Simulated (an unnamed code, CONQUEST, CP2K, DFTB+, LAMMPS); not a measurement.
**Other levels on Mg2+ triflate in trimethyl phosphate and diglyme at 340 K (131 atoms)**

Density of this cell: 1.22 g/cm³. The cell holds 131 atoms: 26 C, 28 O, 64 H, 4 P, 2 S, 6 F and 1 Mg. Its edges and angles: a = 11.605 Å, b = 11.605 Å, c = 11.605 Å, α = 90.0°, β = 90.0°, γ = 90.0°. 4 trimethyl phosphate, 2 diglyme, 1 Mg2+, 2 triflate placed at random, at 1.22 g/cm³; overlaps pushed apart, then 10 ps at 550 K with divalent ions of Li, Roberts, Chakravorty and Merz (J. Chem. Theory Comput. 9, 2733 (2013)); MMFF94 bonds, angles, torsions, charges and radii (Halgren, J. Comput. Chem. 17, 490 (1996)) in harmonic and 12-6 forms; charges of ions scaled by 0.8. Snapshot after 30 ps at 340 K and fixed volume.

Geometry: as built.

The reference, a calculation:

* method: Kohn-Sham DFT, PBE, PAW, plane waves (unnamed code); cutoff 420 eV, Γ point, fermi-dirac smearing of 0.05 eV; PAW set soft_2
* r.m.s. force component: 1.033 eV/Å
* longest force: 5.382 eV/Å
* pressure: 1.098 GPa
* gap (highest filled to lowest empty level): 4.3 eV
* SCF cycles: 10
* time: 9.5 s on 4 threads of Intel Xeon 6975P-C (Granite Rapids), shared host
* CPU time: 35 s

Runs, in no order:
A. CP2K PBE, DZVP-MOLOPT-SR, 1200/60 Ry, OT DIIS: Kohn-Sham DFT, PBE, GTH-PBE pseudopotentials, Gaussian and plane waves, DZVP-MOLOPT-SR-GTH, orbital transformation
B. CP2K PBE, SZV-MOLOPT-SR, 1200/60 Ry, OT DIIS: Kohn-Sham DFT, PBE, GTH-PBE pseudopotentials, Gaussian and plane waves, SZV-MOLOPT-SR-GTH, orbital transformation
C. DFTB+ GFN1-xTB: GFN1-xTB tight binding, diagonalisation

Q: Order them from the smallest to the largest r.m.s. force difference.

A, C, B.

```
                                             run  Δ force, r.m.s. (meV/Å)  share of r.m.s. force (%)
A. CP2K PBE, DZVP-MOLOPT-SR, 1200/60 Ry, OT DIIS                      151                       14.6
                               C. DFTB+ GFN1-xTB                      261                       25.3
 B. CP2K PBE, SZV-MOLOPT-SR, 1200/60 Ry, OT DIIS                     2531                        245
```

Periodic xTB results under one method name differ between programs and library versions (DFTB+ here holds tblite 0.3). The network of contacts between molecules at the start is that of the classical potential that made the cell, and needn't be the one that DFT or experiment would give. The electronic-structure runs sample only Γ, in a cell whose shortest periodic width is 12 Å.

[Logs are printed without paths, hosts, clocks, repeated set-up lines and the standing remarks that a program may print on its own settings, such as how far it seeks lower states.]

[Hosts, paths, dates, database ids (printed as entryN), source tags and the programs' standing remarks are cut or masked in the printed files.]

[The MMFF94 radii named for the starting cell were scaled by 0.96; in molecules described by MMFF94, hydrogen bound to N, O or S took a small fixed 12-6 site in their place.]
